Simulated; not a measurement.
# Charge state +3 of V_N in AlN (F-43m), part 2 of 2

How does the lattice of AlN (F-43m) respond to V_N at charge +3, and which states lie at the filling edge? The model is a cell of 54 host atoms with 1 N taken out.

Plane-wave PAW DFT, r2SCAN; relaxation and single points of a defect supercell at fixed charge in a uniform background.

So far: Set-up; Relaxing the atoms, r2SCAN.

### 3. Levels and charges at this geometry

Level of this step: plane-wave PAW DFT, r2SCAN; single point of a charged defect supercell on the structure relaxed with r2SCAN.

The relaxed structure is kept and the sampling changed to a 2×2×2 shifted mesh. This run also reports how far each state near the gap is spread.

The sampling is now a 2×2×2 shifted mesh.

qp3.point/input.yaml

```yaml
crystal:
  checkpoint: "../qp3.relax.run"
  host: checkpoint
total_charge: 3
basis:
  ecutwfc: 500
  xc_grid: 2
hamiltonian:
  xc: r2scan
kpoints:
  mp_grid: { grid: [2, 2, 2], shift: [0.5, 0.5, 0.5] }
scf:
  occupations: { method: fermi_dirac, width: 0.01 }
  max_iter: 60
output:
  forces: true
  eigenvalues: true
  charged_corrections:
    epsilon: 4.64
    static_epsilon: 8.52
    defect_position: [0.416667, 0.416667, 0.416667]
  eigenstates: { localisation: true }
  populations: true
checkpoint:
  read: "../qp3.relax.run"
  write: "../qp3.point.run"
  compress: false
  write_wavefunctions: false
  write_every: 100000
```

Started as:

```sh
dft run input.yaml --threads 4 --pin off --max-ram 7536MiB --backend cpu --events-out ev --progress --plain --runs-dir out
```

Numbers of over 12 decimals in the logs are rounded to 6 here.

Output:

```text
[...]
crystal.checkpoint: the structure is that of <dir>, a `relax` run, at its step 8: its result, under r2scan at a charge of 3 e; 53 atoms read, 0 with a starting moment; crystal.structure_sha256 for this input is
[...]
Crystal: 53 atoms, lattice volume = 563.217 Å³
Basis set: ecut = 500 eV, 14331 PW (Γ), exchange–correlation on 144×144×144 points (8 copies of the dense FFT grid, shifted against one another)
Bands: 157, of which v1, the nominal top of the filled ones, is band 104 counted from 1 (103 counted from 0)
Symmetry: 1 space group operations
[...]
k-points: 4 of 8 (time reversal used)
[...]
Stability of the state it starts from, as read at its close in the unpolarized treatment: not read negative (Ritz values of 1 − χ₀K, real part plus size of imaginary part, from 0.98 to 1.4, by its mixing steps under no symmetry)
[...]
SCF iter   7: F=-24702.418574 eV  HF=-24702.418574 eV  |F-HF|=6.57e-9  |Δ(HF+E_count)|=   3.92e-8  Δρ=1.76e-6  dr2=1.96e-8  dr2_τ=1.40e-9  ethr=4.81e-11  ⟨swp⟩=15.0  Hψ=4009  notcnv=0
SCF 1 converged in 7 iterations: F = -24702.418574 eV  dr2 = 1.96e-8
[...]
SCF converged after 7 iterations
Free energy (F): -24702.418574 eV
[...]
Internal energy: -24702.418574 eV  (E = F + TS)
E sigma→0 (E₀):  -24702.418574 eV
Fermi energy:    7.454542 eV
[...]
--- Forces (eV/Å), atoms counted from 1 ---
  atom   1  Al     0.03433852     0.03417614     0.03193309
  atom   2  N     -0.04962902    -0.04746188    -0.04667593
  [... 7 atoms left out ...]
  atom  10  N      0.04706302    -0.05935699    -0.05800768
  [... 1 atom left out ...]
  atom  12  N     -0.03786058    -0.06987763    -0.02206904
  [... 3 atoms left out ...]
  atom  16  N     -0.03840235    -0.02165642    -0.06874078
  [... 7 atoms left out ...]
  atom  24  N     -0.07134042    -0.03568318    -0.02357807
  [... 2 atoms left out ...]
  atom  27  Al     0.04061707     0.04139694     0.04101738
  atom  28  Al     0.02799573     0.02675518     0.09036946
  atom  29  N     -0.05804698    -0.05881831    -0.03751306
  [... 2 atoms left out ...]
  atom  32  Al     0.02563846     0.09119647     0.02799601
  atom  33  N     -0.05511516    -0.03985986    -0.05610822
  [... 10 atoms left out ...]
  atom  44  Al     0.08993477     0.02812111     0.02729711
  [... 9 atoms left out ...]
  max |Σ_I F_I| component: 6.05e-2 eV/Å
--- Charged-cell corrections in eV (Makov–Payne, q = +3.000 e, ε = 4.640 of the electrons, 8.520 with the ions) ---
[...]
E_corr1          = +4.884205  (monopole, q²α_M/2εL)
  F Makov-Payne    = n/a  (the rows are of the electrons' constant alone; dft place-levels tells what screens the charge)
[...]
--- Band table (eV) ---
[...]
[... further k-points left out ...]
--- Löwdin populations: 53 sites ---
  site symbol       q [e]
     0     Al      1.8407
     1      N      6.0197
  [... 7 atoms left out ...]
     9      N      6.0254
  [... 1 atom left out ...]
    11      N      6.0260
  [... 3 atoms left out ...]
    15      N      6.0261
  [... 7 atoms left out ...]
    23      N      6.0260
  [... 2 atoms left out ...]
    26     Al      1.8107
    27     Al      1.8104
    28      N      6.0249
  [... 2 atoms left out ...]
    31     Al      1.8104
    32      N      6.0248
  [... 10 atoms left out ...]
    43     Al      1.8104
  [... 9 atoms left out ...]
  spilling = 0.008271 (of n_electrons = 208.000000)
```

Wall time 45 s (4 threads of Arm Neoverse V1, shared host); peak memory 2.4 GiB; 2.9 min of CPU time.

Under r2SCAN at a 2×2×2 shifted mesh the largest force component on this structure is 0.09 eV/Å.

States next to the filling edge at the first k-point, on the run's own zero (eigenstates.tsv). The participation number counts the atoms that a state is spread over, of 53; bands count from 0.

```
spin  band  energy (eV)  occupation  participation  largest share on  share
both    98        6.229        2.00           21.7                N6   0.12
both    99        6.229        2.00           21.7               N14   0.09
both   100        6.324        2.00           22.6                N4   0.08
both   101        6.324        2.00           22.6                N8   0.09
both   102        6.584        2.00           20.9               N51   0.09
both   103        6.584        2.00           20.9               N35   0.08
both   104        8.318        0.00           10.4              Al28   0.15
both   105       11.235        0.00           35.2              Al27   0.07
both   106       11.506        0.00           31.1              Al44   0.08
both   107       11.507        0.00           31.1              Al28   0.09
both   108       11.612        0.00           22.3              Al27   0.15
```

Under r2SCAN at the first k-point of a 2×2×2 shifted mesh, the highest filled state is spread over 21 of 53 atoms, and the lowest empty one, 1.73 eV above it, is spread over 10 of 53 atoms.

Löwdin populations of the atoms near the centre, and their excess over far atoms of the same element, which can also hold differences between inequivalent host sites (the log counts sites from 0):

```
atom  distance from the centre (Å)  electrons  excess
Al28                          2.26      1.810  -0.035
Al32                          2.27      1.810  -0.035
Al44                          2.27      1.810  -0.035
Al27                          2.28      1.811  -0.035
 N33                          3.08      6.025  -0.010
 N12                          3.08      6.026  -0.009
 N29                          3.08      6.025  -0.010
 N10                          3.08      6.025  -0.010
```

### 4. A run that was set up wrongly

The same state is set up once more, with less care.

qp3.try0/input.yaml

```yaml
crystal:
  lattice:
    - [0.0, 6.55463774, 6.55463774]
    - [6.55463774, 0.0, 6.55463774]
    - [6.55463774, 6.55463774, 0.0]
  atoms:
    - { symbol: Al, position: [-0.00051366, -0.00117777, -0.00123161] }
    - { symbol: "N", position: [0.08384306, 0.0831856, 0.08313136] }
    - { symbol: Al, position: [0.00019868, -0.00039454, 0.33263433] }
    - { symbol: "N", position: [0.08393157, 0.0832667, 0.4159229] }
    - { symbol: Al, position: [-0.00053883, -0.00117706, 0.66814011] }
    - { symbol: "N", position: [0.08378776, 0.08319398, 0.74953285] }
    - { symbol: Al, position: [0.00023076, 0.33269862, -0.00046707] }
    - { symbol: "N", position: [0.0839644, 0.4159573, 0.08323056] }
    - { symbol: Al, position: [0.0002498, 0.33270769, 0.33266753] }
    - { symbol: "N", position: [0.08327979, 0.41738601, 0.41736168] }
    - { symbol: Al, position: [-0.00163455, 0.33033029, 0.66839278] }
    - { symbol: "N", position: [0.08293468, 0.41745641, 0.74824469] }
    - { symbol: Al, position: [-0.00051639, 0.66817745, -0.00123321] }
    - { symbol: "N", position: [0.08379622, 0.74956962, 0.08315673] }
    - { symbol: Al, position: [-0.00165091, 0.66843502, 0.33027753] }
    - { symbol: "N", position: [0.08288215, 0.74831951, 0.41740004] }
    - { symbol: Al, position: [-0.00174439, 0.66833511, 0.66826807] }
    - { symbol: "N", position: [0.08378288, 0.74957375, 0.74952184] }
    - { symbol: Al, position: [0.33336753, -0.00043828, -0.00050075] }
    - { symbol: "N", position: [0.41667428, 0.08325221, 0.08319803] }
    - { symbol: Al, position: [0.333375, -0.00041785, 0.33264429] }
    - { symbol: "N", position: [0.41801053, 0.08264373, 0.41733678] }
    - { symbol: Al, position: [0.33092045, -0.00223468, 0.66837075] }
    - { symbol: "N", position: [0.41805541, 0.08234777, 0.74820693] }
    - { symbol: Al, position: [0.33342089, 0.33270025, -0.00045289] }
    - { symbol: "N", position: [0.41803255, 0.41736059, 0.08267233] }
    - { symbol: Al, position: [0.31679612, 0.31617245, 0.31617481] }
    - { symbol: Al, position: [0.31689589, 0.31629103, 0.7158728] }
    - { symbol: "N", position: [0.41813998, 0.41749002, 0.74817436] }
    - { symbol: Al, position: [0.33093567, 0.66841271, -0.00228299] }
    - { symbol: "N", position: [0.41806989, 0.74827046, 0.08227996] }
    - { symbol: Al, position: [0.31684207, 0.71592794, 0.31623216] }
    - { symbol: "N", position: [0.41811942, 0.74816566, 0.41744346] }
    - { symbol: Al, position: [0.33087712, 0.66842163, 0.66836346] }
    - { symbol: "N", position: [0.41714547, 0.74969267, 0.74964678] }
    - { symbol: Al, position: [0.66888969, -0.00118814, -0.00125585] }
    - { symbol: "N", position: [0.75024261, 0.08317385, 0.08313115] }
    - { symbol: Al, position: [0.66903739, -0.00223547, 0.33027067] }
    - { symbol: "N", position: [0.7488884, 0.08234268, 0.41738127] }
    - { symbol: Al, position: [0.66893108, -0.00230936, 0.66824359] }
    - { symbol: "N", position: [0.75021433, 0.08318146, 0.74949455] }
    - { symbol: Al, position: [0.66907287, 0.33032118, -0.00228133] }
    - { symbol: "N", position: [0.74894705, 0.41744064, 0.08226898] }
    - { symbol: Al, position: [0.71652687, 0.31630191, 0.31623276] }
    - { symbol: "N", position: [0.74886425, 0.41749991, 0.41745649] }
    - { symbol: Al, position: [0.66906357, 0.33028346, 0.66835841] }
    - { symbol: "N", position: [0.75030161, 0.41657022, 0.74965241] }
    - { symbol: Al, position: [0.66894605, 0.6683208, -0.00238957] }
    - { symbol: "N", position: [0.75022596, 0.74955284, 0.08312443] }
    - { symbol: Al, position: [0.66903223, 0.66841237, 0.33022296] }
    - { symbol: "N", position: [0.75028698, 0.74969725, 0.41650194] }
    - { symbol: Al, position: [0.66681329, 0.66623749, 0.66616648] }
    - { symbol: "N", position: [0.75021778, 0.7496451, 0.74956691] }
  host:
    repeats: [3, 3, 3]
    atoms:
      - { symbol: Al, position: [0.0, 0.0, 0.0] }
      - { symbol: "N", position: [0.25, 0.25, 0.25] }
total_charge: 3
basis:
  ecutwfc: "120 eV"
  xc_grid: 2
hamiltonian:
  xc: r2scan
kpoints:
  mp_grid: { grid: [1, 1, 1], shift: [0.25, 0.25, 0.25] }
scf:
  occupations: { method: fixed }
  max_iter: 60
output:
  forces: true
  eigenvalues: true
  charged_corrections:
    epsilon: 4.64
    static_epsilon: 8.52
    defect_position: [0.416667, 0.416667, 0.416667]
```

Output:

```text
[...]
Warning: basis.ecutwfc = 120 eV is below the records' recommended 500 eV, and the density's cutoff is lower with it unless basis.ecutrho_ratio is high enough to keep the records' density cutoff: compare with a run at a higher cutoff
[...]
Crystal: 53 atoms, lattice volume = 563.217 Å³
Basis set: ecut = 120 eV, 1687 PW (Γ), exchange–correlation on 72×72×72 points (8 copies of the dense FFT grid, shifted against one another)
Bands: 157, of which v1, the nominal top of the filled ones, is band 104 counted from 1 (103 counted from 0)
Symmetry: 1 space group operations
[...]
k-points: 1
[...]
SCF iter   1: F=—  HF=-24307.974974 eV  |F-HF|=—  |Δ(HF+E_count)|=         —  Δρ=1.99e-1  dr2=1.33e2  dr2_τ=1.23e1  ethr=1.77e-3  ⟨swp⟩=5.0  Hψ=575  notcnv=0  defer=49
[...]
SCF iter   3: F=—  HF=-24258.771828 eV  |F-HF|=—  |Δ(HF+E_count)|=    4.10e0  Δρ=2.03e-2  dr2=1.05e0  dr2_τ=9.46e-2  ethr=1.77e-3  ⟨swp⟩=2.0  Hψ=215  notcnv=0  defer=14
automatic band count: iteration 3 solves 120 bands in place of 157: the levels show a gap, and the empty bands left out lie too high to hold charge; the band table lists the bands solved (type scf.n_extra_bands for more)
SCF iter   4: F=—  HF=-24258.783610 eV  |F-HF|=—  |Δ(HF+E_count)|=   1.18e-2  Δρ=2.18e-3  dr2=4.22e-2  dr2_τ=7.79e-4  ethr=5.05e-4  ⟨swp⟩=2.0  Hψ=141  notcnv=0  defer=14
[...]
SCF iter   9: F=-24258.774875 eV  HF=-24258.774875 eV  |F-HF|=6.80e-10  |Δ(HF+E_count)|=   1.14e-8  Δρ=9.26e-7  dr2=5.84e-9  dr2_τ=4.93e-10  ethr=4.81e-11  ⟨swp⟩=11.0  Hψ=486  notcnv=0
SCF 1 converged in 9 iterations: F = -24258.774875 eV  dr2 = 5.84e-9
[...]
SCF converged after 9 iterations
Free energy (F): -24258.774875 eV
[...]
Internal energy: -24258.774875 eV  (E = F + TS)
E sigma→0 (E₀):  -24258.774875 eV
Fermi energy:    7.950408 eV
[...]
--- Forces (eV/Å), atoms counted from 1 ---
  atom   1  Al    -0.00755359    -0.00964791    -0.01196066
  atom   2  N      0.05196633     0.05372487     0.05405698
  [... 7 atoms left out ...]
  atom  10  N      0.29717176    -0.24142968    -0.24035242
  [... 1 atom left out ...]
  atom  12  N      0.44184059    -0.24515432    -0.25932056
  [... 3 atoms left out ...]
  atom  16  N      0.44211521    -0.26012184    -0.24484732
  [... 7 atoms left out ...]
  atom  24  N     -0.24752779     0.44363741    -0.26091155
  [... 2 atoms left out ...]
  atom  27  Al     0.25555685     0.25921858     0.25817142
  atom  28  Al    -0.25710883    -0.25678606     0.19379619
  atom  29  N      0.27119537     0.27101264     0.33206216
  [... 2 atoms left out ...]
  atom  32  Al    -0.26007161     0.19407858    -0.25586693
  atom  33  N      0.27268394     0.32991064     0.27214449
  [... 10 atoms left out ...]
  atom  44  Al     0.19367157    -0.25777254    -0.25888564
  [... 9 atoms left out ...]
  max |Σ_I F_I| component: 1.01e-2 eV/Å
[...]
E_corr1          = +4.884205  (monopole, q²α_M/2εL)
[...]
--- Band table (eV) ---
[...]
```

The job ended after 3.4 s (4 threads; peak memory 0.37 GiB).

The run finished. A setting was moved off its sound value on purpose, so it serves as a test and not as the result.

The fault put into the input: a cutoff far too low.

What was changed: basis.ecutwfc = "120 eV" (was 500).

From the caveats of place-levels on the r2SCAN run of this state at a 2×2×2 shifted mesh, each cut to its opening words:

- charge +3: it parts from the run that its charge is read beside by 3 carriers, of which the mean alone is read, by its potential at epsilon 4.64, taken for that of held [...]
- charge +3: its alignment with the host at atomic sites is doubtful: the mean over the far sites moves by -0.4335 eV from their farther parts to their nearer, more than [...]
- charge +3: its displacements don't fall off away from the defect: farther atoms stand 0.012 Å off the host's places

### 5. Summary of results

```json
{
 "charge": "+3",
 "total moment": "none, the run has no spin polarisation",
 "energy gained in the first finished relaxation of this state as set up": "3.26 eV, from the randomly displaced start",
 "largest displacement from the ideal sites": "0.38 Å",
 "atoms nearest to the centre": "Al 2.26, Al 2.27, Al 2.27, Al 2.28, N 3.08, N 3.08, N 3.08, N 3.08, N 3.08, N 3.09, N 3.09, N 3.09, N 3.09, N 3.09 Å",
 "highest filled state at the first k-point": "spread over 21 of 53 atoms",
 "lowest empty state at the first k-point": "1.73 eV above it, spread over 10 of 53 atoms"
}
```

**Reading.** At charge +3 the cell relaxes by 3.26 eV from its start (a figure that depends in part on that start) in its first finished relaxation; after the last one (r2SCAN) atoms stand up to 0.38 Å from the ideal sites; at the first k-point the highest filled state is spread over 21 of 53 atoms and the lowest empty one lies 1.73 eV above it. place-levels (r2SCAN) holds charge +3 at 0 μB, and puts (+3/+2) at -0.21 eV above the valence top, with a gap of 3.93 eV. The energy fell by 3.256 eV from the randomly displaced start; against the sites as typed, Al27 ends farthest off, by 0.38 Å, once the mean shift is taken out. Against a neutral run at the same places, place-levels reads the difference in charge as narrow (1.18 Å where it is widest against the cell, wide from 1.31 Å); the carrier so read can be that of either run. What this leaves open: r2SCAN makes the gap too small and tends to spread out bound carriers.

[Logs are printed without paths, hosts, clocks, repeated set-up lines and the standing remarks that a program may print on its own settings, such as how far it seeks lower states.]

[Hosts, paths, dates, database ids (printed as entryN), source tags and the programs' standing remarks are cut or masked in the printed files.]

[A defect's name tells the site on which it was built; relaxed atoms can leave that site.]

[For some hosts the program warned that the k-mesh of the response run may be too coarse for force constants and the static dielectric constant; such warnings are not shown here.]
